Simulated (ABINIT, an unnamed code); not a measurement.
# A GW chain in ABINIT: LiBH4 (F-43m), part 2 of 3

How does a plane-wave GW calculation on LiBH4 (F-43m) run from the first input to the gap?

ABINIT 10.8.3.22 (patched build); PBEsol and many-body steps on it, plane waves. Known limits of the many-body steps: not at the basis limit; coarse k mesh.

So far. Step 2 (Ground state): The gap is indirect, with the least direct gap 0.31 eV higher.

## 3. Bands along the symmetry lines

Level of this step: DFT, PBEsol, plane waves, norm-conserving pseudopotentials (ABINIT).

Levels along a band path, at the cheap level, show where the edges lie and whether the meshes to come will hold them.

Contents of run.abi:

```
acell 3*1.0 Angstrom
rprim 
  0.000000000000 2.855319000000 2.855319000000
  2.855319000000 0.000000000000 2.855319000000
  2.855319000000 2.855319000000 -0.000000000000
ntypat 3
znucl 3 5 1
natom 6
typat 1 2 3 3 3 3
xred 
  0.000000000000 0.000000000000 0.000000000000
  0.500000000000 0.500000000000 0.500000000000
  0.376786667500 0.376786667500 0.376786667500
  0.869639997500 0.376786667500 0.376786667500
  0.376786667500 0.376786667500 0.869639997500
  0.376786667500 0.869639997500 0.376786667500
pp_dirpath "pseudos"
pseudos "Li.upf, B.upf, H.upf"
ecut 34
iscf -2
irdden 1
kptopt 0
nkpt 50
kpt 
  0.00000000 0.00000000 0.00000000
  -0.06250000 -0.06250000 0.00000000
  -0.12500000 -0.12500000 0.00000000
  -0.18750000 -0.18750000 0.00000000
  -0.25000000 -0.25000000 0.00000000
  -0.31250000 -0.31250000 0.00000000
  -0.37500000 -0.37500000 0.00000000
  -0.43750000 -0.43750000 0.00000000
  -0.50000000 -0.50000000 0.00000000
  -0.48437500 -0.48437500 0.03125000
  -0.46875000 -0.46875000 0.06250000
  -0.45312500 -0.45312500 0.09375000
  -0.43750000 -0.43750000 0.12500000
  -0.42187500 -0.42187500 0.15625000
  -0.40625000 -0.40625000 0.18750000
  -0.39062500 -0.39062500 0.21875000
  -0.37500000 -0.37500000 0.25000000
  -0.37500000 0.00000000 0.37500000
  -0.32812500 0.00000000 0.32812500
  -0.28125000 0.00000000 0.28125000
  -0.23437500 0.00000000 0.23437500
  -0.18750000 0.00000000 0.18750000
  -0.14062500 0.00000000 0.14062500
  -0.09375000 0.00000000 0.09375000
  -0.04687500 0.00000000 0.04687500
  0.00000000 0.00000000 0.00000000
  0.00000000 0.00000000 0.06250000
  0.00000000 0.00000000 0.12500000
  0.00000000 0.00000000 0.18750000
  0.00000000 0.00000000 0.25000000
  0.00000000 0.00000000 0.31250000
  0.00000000 0.00000000 0.37500000
  0.00000000 0.00000000 0.43750000
  -0.00000000 0.00000000 0.50000000
  -0.06250000 -0.03125000 0.46875000
  -0.12500000 -0.06250000 0.43750000
  -0.18750000 -0.09375000 0.40625000
  -0.25000000 -0.12500000 0.37500000
  -0.31250000 -0.15625000 0.34375000
  -0.37500000 -0.18750000 0.31250000
  -0.43750000 -0.21875000 0.28125000
  -0.50000000 -0.25000000 0.25000000
  -0.50000000 -0.28125000 0.21875000
  -0.50000000 -0.31250000 0.18750000
  -0.50000000 -0.34375000 0.15625000
  -0.50000000 -0.37500000 0.12500000
  -0.50000000 -0.40625000 0.09375000
  -0.50000000 -0.43750000 0.06250000
  -0.50000000 -0.46875000 0.03125000
  -0.50000000 -0.50000000 0.00000000
istwfk *1
nband 12
nbdbuf 2
tolwfr 1e-08
nstep 40
prtwf 0
prtvol 0
indata_prefix "in"
outdata_prefix "out"
tmpdata_prefix "tmp"
```

On the command line:

```sh
$ abinit run.abi > log
```

Numbers of over 12 decimals in the logs are rounded to 6 here.

What it wrote:

```text
.Version 10.8.3.22 of ABINIT. v10.8.2 released Aug 2026.

 Symmetries : space group F-4 3 m (#216); Bravais cF (face-center cubic)
[... echo of the input left out ...]
== DATASET  1 ==================================================================
-   mpi_nproc: 1, omp_nthreads: -1 (-1 if OMP is not activated)

--- !DatasetInfo
iteration_state: {dtset: 1, }
dimensions: {natom: 6, nkpt: 50, mband: 12, nsppol: 1, nspinor: 1, nspden: 1, mpw: 3004, }
cutoff_energies: {ecut:  34.0, pawecutdg:  -1.0, }
electrons: {nelect:   1.00000000E+01, charge:   0.00000000E+00, occopt:   1.00000000E+00, tsmear:   1.00000000E-02, }

 Real(R)+Recip(G) space primitive vectors, cartesian coordinates (Bohr,Bohr^-1):
 R(1)=  0.0000000  5.3957709  5.3957709  G(1)= -0.0926652  0.0926652  0.0926652
 R(2)=  5.3957709  0.0000000  5.3957709  G(2)=  0.0926652 -0.0926652  0.0926652
 R(3)=  5.3957709  5.3957709  0.0000000  G(3)=  0.0926652  0.0926652 -0.0926652
 Unit cell volume ucvol=  3.1418866E+02 bohr^3
 Angles (23,13,12)=  6.00000000E+01  6.00000000E+01  6.00000000E+01 degrees

 getcut: wavevector=  0.0000  0.0000  0.0000  ngfft=  45  45  45
         ecut(hartree)=     34.000   => boxcut(ratio)=   2.19674

--- Pseudopotential description ------------------------------------------------
- Li Generated using ONCVPSP code by D. R. Hamann
-  3.00000   3.00000  180301                  znucl, zion, pspdat
12 -116133 1 -1 1944                          pspcod,pspxc,lmax,lloc,mmax
     nproj     2     2
  pspatm : epsatm=    2.60875052
         --- l  ekb(1:nproj) -->
             0   -4.855856   -1.482423
             1   -2.171544   -0.427615
 pspatm: atomic psp has been read  and splines computed

- B Generated using ONCVPSP code by D. R. Hamann
-  5.00000   3.00000  180301                  znucl, zion, pspdat
12 -116133 1 -1 1534                          pspcod,pspxc,lmax,lloc,mmax
     nproj     2     2
  pspatm : epsatm=    3.20154509
         --- l  ekb(1:nproj) -->
             0    8.466603    1.247630
[...]
pspatm: atomic psp has been read  and splines computed

- H Generated using ONCVPSP code by D. R. Hamann
-  1.00000   1.00000  180301                  znucl, zion, pspdat
12 -116133 1 -1 1180                          pspcod,pspxc,lmax,lloc,mmax
     nproj     2     1
  pspatm : epsatm=    0.35585368
         --- l  ekb(1:nproj) -->
[...]
1   -0.494138
 pspatm: atomic psp has been read  and splines computed

--------------------------------------------------------------------------------

================================================================================
 prteigrs : about to open file out_EIG
 Non-SCF case, kpt    1 (  0.00000  0.00000  0.00000), residuals and eigenvalues=
  1.55E-09  9.14E-10  2.12E-09  2.63E-09  4.54E-09  3.80E-09  1.94E-09  4.75E-09
  7.99E-09  7.89E-09  2.89E-09  7.67E-09
[...]
2.01E-09  2.34E-09  4.03E-09  3.22E-09  8.69E-09  7.29E-09  4.56E-09  4.14E-09
  7.44E-09  1.40E-09  6.37E-05  2.33E-07
[...]
Non-SCF case, kpt   49 ( -0.50000 -0.46875  0.03125), residuals and eigenvalues=
[...]
Non-SCF case, kpt   50 ( -0.50000 -0.50000  0.00000), residuals and eigenvalues=
[...]
-1.6750E+00 -2.8561E-01 -2.0120E-01 -1.0646E-01 -1.0646E-01  1.5164E-01
  1.8441E-01  3.3762E-01  3.4702E-01  3.4702E-01  4.6918E-01  4.6918E-01

--- !ResultsGS
iteration_state: {dtset: 1, }
comment   : Summary of ground state results
lattice_vectors:
- [  0.0000000,   5.3957709,   5.3957709, ]
- [  5.3957709,   0.0000000,   5.3957709, ]
- [  5.3957709,   5.3957709,  -0.0000000, ]
lattice_lengths: [   7.63077,    7.63077,    7.63077, ]
lattice_angles: [ 60.000,  60.000,  60.000, ] # degrees, (23, 13, 12)
lattice_volume:   3.1418866E+02
convergence: {deltae:  0.000E+00, res2:  0.000E+00, residm:  9.980E-09, diffor:  0.000E+00, }
etotal    :  -1.24486064E+01
entropy   :   0.00000000E+00
fermie    :  -7.08920318E-02
cartesian_stress_tensor: null
pressure_GPa: null
xred      :
- [  0.0000E+00,   0.0000E+00,   0.0000E+00, Li]
- [  5.0000E-01,   5.0000E-01,   5.0000E-01,  B]
- [  3.7679E-01,   3.7679E-01,   3.7679E-01,  H]
- [  8.6964E-01,   3.7679E-01,   3.7679E-01,  H]
- [  3.7679E-01,   3.7679E-01,   8.6964E-01,  H]
- [  3.7679E-01,   8.6964E-01,   3.7679E-01,  H]
cartesian_forces: null
force_length_stats: {min: null, max: null, mean: null, }

 Integrated electronic density in atomic spheres:
 ------------------------------------------------
 Atom  Sphere_radius  Integrated_density
[...]
================================================================================

 ----iterations are completed or convergence reached----

 Mean square residual over all n,k,spin=   44.308E-10; max=  99.797E-10
 reduced coordinates (array xred) for    6 atoms
[...]
0.376786667500      0.376786667500      0.869639997500
       0.376786667500      0.869639997500      0.376786667500

 cartesian coordinates (angstrom) at end:
[...]
length scales=  1.889726125908  1.889726125908  1.889726125908 bohr
              =  1.000000000000  1.000000000000  1.000000000000 angstroms
 prteigrs : about to open file out_EIG
 Eigenvalues (hartree) for nkpt=  50  k points:
 kpt#   1, nband= 12, wtk=  1.00000, kpt=  0.0000  0.0000  0.0000 (reduced coord)
[...]
kpt#   2, nband= 12, wtk=  1.00000, kpt= -0.0625 -0.0625  0.0000 (reduced coord)
[...]
kpt#   3, nband= 12, wtk=  1.00000, kpt= -0.1250 -0.1250  0.0000 (reduced coord)
[...]
kpt#  49, nband= 12, wtk=  1.00000, kpt= -0.5000 -0.4687  0.0313 (reduced coord)
  -1.67500   -0.28561   -0.20100   -0.10702   -0.10650    0.15319    0.18539    0.33319
   0.34451    0.35032    0.46809    0.46865
 kpt#  50, nband= 12, wtk=  1.00000, kpt= -0.5000 -0.5000  0.0000 (reduced coord)
  -1.67499   -0.28561   -0.20120   -0.10646   -0.10646    0.15164    0.18441    0.33762
   0.34702    0.34702    0.46918    0.46918

== END DATASET(S) ==============================================================
================================================================================

 -outvars: echo values of variables after computation  --------
            nband          12
             nkpt          50
          spgroup         216
 [... the other variables as echoed above ...]

 Calculation completed.
```

This step gave:

```yaml
gap: 5.992 eV
k_of_the_valence_top: 0, 0, 0
k_of_the_conduction_bottom: 0, 0, 0.5
least_direct_gap: 6.297 eV
```

The gap is 5.992 eV, as in the run before at this level.

The electronic bands at the labelled points (eV, zero at the top of the highest filled band; v1 is the highest filled band, c1 the lowest empty one):

```csv
point,v4,v3,v2,v1,c1,c2,c3,c4
Γ,-7.80,0.00,0.00,0.00,7.22,8.80,8.80,8.80
halfway,-7.11,-1.56,-0.52,-0.52,6.85,8.25,9.19,9.72
X,-5.84,-3.55,-0.97,-0.97,6.06,6.95,11.12,11.37
halfway,-5.85,-3.50,-1.13,-0.91,6.33,7.20,10.54,11.04
U,-5.92,-3.36,-1.37,-0.76,6.68,7.99,9.85,10.32
jump to K,-5.92,-3.36,-1.37,-0.76,6.68,7.99,9.85,10.32
halfway,-7.06,-1.83,-0.73,-0.15,7.44,7.68,9.19,9.46
Γ,-7.80,0.00,0.00,0.00,7.22,8.80,8.80,8.80
halfway,-7.30,-1.55,-0.16,-0.16,6.77,8.86,8.86,9.04
L,-6.53,-3.12,-0.30,-0.30,5.99,8.35,8.35,10.87
halfway,-6.24,-3.12,-1.07,-0.57,6.97,7.90,9.16,10.08
W,-5.85,-3.38,-1.37,-0.99,7.74,8.11,8.97,9.32
halfway,-5.84,-3.47,-1.17,-0.98,6.68,7.36,10.15,10.47
X,-5.84,-3.55,-0.97,-0.97,6.06,6.95,11.12,11.37
```

The electronic bands as a text plot (rows in eV, shown from -8.0 to 9.5 only):

```
    9.1 |+++++++            +++++++++++++++++        ++++++++
    8.4 | +  +++           +         +  ++++ +++++++++   +++
    7.6 | ++++  +++     +++ ++++++++++  +++           ++++++++
    6.9 |+    ++   +++++ +++++        ++   ++        ++      ++++
    6.2 |       +++++++++                    ++++++++         +++
    5.5 |
    4.7 |
    4.0 |
    3.3 |
    2.5 |
    1.8 |
    1.1 |
    0.4 |
   -0.4 |*********         *****************************
   -1.1 |    *    ************** **        *         ************
   -1.8 |     **                *           ***
   -2.5 |       ***         ****               *
   -3.3 |          *********                    *****************
   -4.0 |
   -4.7 |
   -5.5 |
   -6.2 |         ************                   ****************
   -6.9 |     ****            ***            ****
   -7.6 |*****                   ************
         Γ           X  U|K            Γ         L        W     X
```

## 4. Empty states on the mesh, 4×4×4 mesh, 50 bands

The sums over transitions need many empty states on a uniform mesh; this step solves for them.

Contents of run.abi:

```
acell 3*1.0 Angstrom
rprim 
  0.000000000000 2.855319000000 2.855319000000
  2.855319000000 0.000000000000 2.855319000000
  2.855319000000 2.855319000000 -0.000000000000
ntypat 3
znucl 3 5 1
natom 6
typat 1 2 3 3 3 3
xred 
  0.000000000000 0.000000000000 0.000000000000
  0.500000000000 0.500000000000 0.500000000000
  0.376786667500 0.376786667500 0.376786667500
  0.869639997500 0.376786667500 0.376786667500
  0.376786667500 0.376786667500 0.869639997500
  0.376786667500 0.869639997500 0.376786667500
pp_dirpath "pseudos"
pseudos "Li.upf, B.upf, H.upf"
ecut 34
ngkpt 4 4 4
nshiftk 1
shiftk 0 0 0
kptopt 1
chksymbreak 0
iscf -2
irdden 1
istwfk *1
nband 50
nbdbuf 4
tolwfr 1e-09
nstep 60
prtvol 0
indata_prefix "in"
outdata_prefix "out"
tmpdata_prefix "tmp"
```

On the command line:

```sh
$ abinit run.abi > log
```

What it wrote:

```text
.Version 10.8.3.22 of ABINIT. v10.8.2 released Aug 2026.

 Symmetries : space group F-4 3 m (#216); Bravais cF (face-center cubic)
[... echo of the input left out ...]
== DATASET  1 ==================================================================
-   mpi_nproc: 1, omp_nthreads: -1 (-1 if OMP is not activated)

--- !DatasetInfo
iteration_state: {dtset: 1, }
dimensions: {natom: 6, nkpt: 8, mband: 50, nsppol: 1, nspinor: 1, nspden: 1, mpw: 2996, }
cutoff_energies: {ecut:  34.0, pawecutdg:  -1.0, }
electrons: {nelect:   1.00000000E+01, charge:   0.00000000E+00, occopt:   1.00000000E+00, tsmear:   1.00000000E-02, }

 Real(R)+Recip(G) space primitive vectors, cartesian coordinates (Bohr,Bohr^-1):
 R(1)=  0.0000000  5.3957709  5.3957709  G(1)= -0.0926652  0.0926652  0.0926652
 R(2)=  5.3957709  0.0000000  5.3957709  G(2)=  0.0926652 -0.0926652  0.0926652
 R(3)=  5.3957709  5.3957709  0.0000000  G(3)=  0.0926652  0.0926652 -0.0926652
 Unit cell volume ucvol=  3.1418866E+02 bohr^3
 Angles (23,13,12)=  6.00000000E+01  6.00000000E+01  6.00000000E+01 degrees

 getcut: wavevector=  0.0000  0.0000  0.0000  ngfft=  45  45  45
         ecut(hartree)=     34.000   => boxcut(ratio)=   2.19674

--- Pseudopotential description ------------------------------------------------
- Li Generated using ONCVPSP code by D. R. Hamann
-  3.00000   3.00000  180301                  znucl, zion, pspdat
12 -116133 1 -1 1944                          pspcod,pspxc,lmax,lloc,mmax
     nproj     2     2
  pspatm : epsatm=    2.60875052
         --- l  ekb(1:nproj) -->
             0   -4.855856   -1.482423
             1   -2.171544   -0.427615
 pspatm: atomic psp has been read  and splines computed

- B Generated using ONCVPSP code by D. R. Hamann
-  5.00000   3.00000  180301                  znucl, zion, pspdat
12 -116133 1 -1 1534                          pspcod,pspxc,lmax,lloc,mmax
     nproj     2     2
  pspatm : epsatm=    3.20154509
         --- l  ekb(1:nproj) -->
             0    8.466603    1.247630
[...]
pspatm: atomic psp has been read  and splines computed

- H Generated using ONCVPSP code by D. R. Hamann
-  1.00000   1.00000  180301                  znucl, zion, pspdat
12 -116133 1 -1 1180                          pspcod,pspxc,lmax,lloc,mmax
     nproj     2     1
  pspatm : epsatm=    0.35585368
         --- l  ekb(1:nproj) -->
[...]
1   -0.494138
 pspatm: atomic psp has been read  and splines computed

--------------------------------------------------------------------------------

================================================================================
 prteigrs : about to open file out_EIG
 Non-SCF case, kpt    1 (  0.00000  0.00000  0.00000), residuals and eigenvalues=
  7.26E-10  2.48E-10  4.01E-11  2.30E-10  8.70E-10  1.94E-10  9.55E-11  1.83E-10
  7.46E-10  1.66E-10  6.17E-11  1.26E-10  4.81E-10  1.52E-10  3.05E-10  6.22E-10
  2.11E-10  2.37E-10  7.85E-10  3.05E-10  7.08E-10  9.76E-10  2.64E-10  3.10E-10
[...]
1.89E-07  3.01E-07
 -1.6750E+00 -3.5746E-01 -7.0892E-02 -7.0892E-02 -7.0892E-02  1.9439E-01
  2.5260E-01  2.5260E-01  2.5260E-01  3.2405E-01  3.8658E-01  3.8658E-01
  3.8658E-01  4.5468E-01  4.5468E-01  6.8373E-01  7.9495E-01  7.9495E-01
[...]
1.5149E+00  1.5581E+00  1.5581E+00  1.5581E+00  1.6289E+00  1.6289E+00
  1.6289E+00  1.6720E+00  1.6720E+00  1.6720E+00  1.6869E+00  1.6869E+00
  1.6869E+00  1.7122E+00
 prteigrs : prtvol=0 or 1, do not print more k-points.

--- !ResultsGS
iteration_state: {dtset: 1, }
comment   : Summary of ground state results
lattice_vectors:
- [  0.0000000,   5.3957709,   5.3957709, ]
- [  5.3957709,   0.0000000,   5.3957709, ]
- [  5.3957709,   5.3957709,  -0.0000000, ]
lattice_lengths: [   7.63077,    7.63077,    7.63077, ]
lattice_angles: [ 60.000,  60.000,  60.000, ] # degrees, (23, 13, 12)
lattice_volume:   3.1418866E+02
convergence: {deltae:  0.000E+00, res2:  0.000E+00, residm:  9.994E-10, diffor:  0.000E+00, }
etotal    :  -1.24486064E+01
entropy   :   0.00000000E+00
fermie    :  -7.08920318E-02
cartesian_stress_tensor: null
pressure_GPa: null
xred      :
- [  0.0000E+00,   0.0000E+00,   0.0000E+00, Li]
- [  5.0000E-01,   5.0000E-01,   5.0000E-01,  B]
- [  3.7679E-01,   3.7679E-01,   3.7679E-01,  H]
- [  8.6964E-01,   3.7679E-01,   3.7679E-01,  H]
- [  3.7679E-01,   3.7679E-01,   8.6964E-01,  H]
- [  3.7679E-01,   8.6964E-01,   3.7679E-01,  H]
cartesian_forces: null
force_length_stats: {min: null, max: null, mean: null, }

 Integrated electronic density in atomic spheres:
 ------------------------------------------------
 Atom  Sphere_radius  Integrated_density
[...]
================================================================================

 ----iterations are completed or convergence reached----

 Mean square residual over all n,k,spin=   40.032E-11; max=  99.939E-11
 reduced coordinates (array xred) for    6 atoms
[...]
0.376786667500      0.376786667500      0.869639997500
       0.376786667500      0.869639997500      0.376786667500

 cartesian coordinates (angstrom) at end:
    1      0.000000     0.000000     0.000000
    2      2.855319     2.855319     2.855319
    3      2.151692     2.151692     2.151692
    4      2.151692     3.558946     3.558946
    5      3.558946     3.558946     2.151692
    6      3.558946     2.151692     3.558946
 length scales=  1.889726125908  1.889726125908  1.889726125908 bohr
              =  1.000000000000  1.000000000000  1.000000000000 angstroms
 prteigrs : about to open file out_EIG
 Eigenvalues (hartree) for nkpt=   8  k points:
 kpt#   1, nband= 50, wtk=  0.01563, kpt=  0.0000  0.0000  0.0000 (reduced coord)
[...]
1.46027    1.46027    1.51494    1.51494    1.51494    1.55810    1.55810    1.55810
   1.62888    1.62888    1.62888    1.67196    1.67196    1.67196    1.68694    1.68694
   1.68694    1.71217
 prteigrs : prtvol=0 or 1, do not print more k-points.

== END DATASET(S) ==============================================================
================================================================================

 -outvars: echo values of variables after computation  --------
            nband          50
             nkpt           8
          spgroup         216
 [... the other variables as echoed above ...]

 Calculation completed.
```

Numbers from this step:

```
gap                                                           : 5.992 eV
k of the valence top                                          : 0, 0, 0
k of the conduction bottom                                    : 0.5, 0, 0
least direct gap                                              : 6.297 eV
k points computed                                             : 8
lowest point of the top converged band, above the valence top : 46.66 eV
```

On this mesh the gap is 5.992 eV.

(Part 2 of 3 ends here.)

[Paths, hosts, dates, memory and timing lines, banners, echoed tables and standing remarks are left out of the program output.]

[Logs are printed without paths, hosts, clocks, repeated set-up lines and the standing remarks that a program may print on its own settings, such as how far it seeks lower states.]

[Runs of the session that timed out or met a known fault of the program may be left out.]

[Hosts, paths, dates, database ids (printed as entryN), source tags and the programs' standing remarks are cut or masked in the printed files.]

[G0W0 gaps are taken among the corrected bands and points alone; a level outside them can change the order at an edge.]

[Where the unnamed code stands beside ABINIT at settings called matched, ABINIT's density can come from a denser mesh and the files from another edition; pairs whose starting gaps differed by over 0.03 eV were left out, so agreement reads better than it is.]
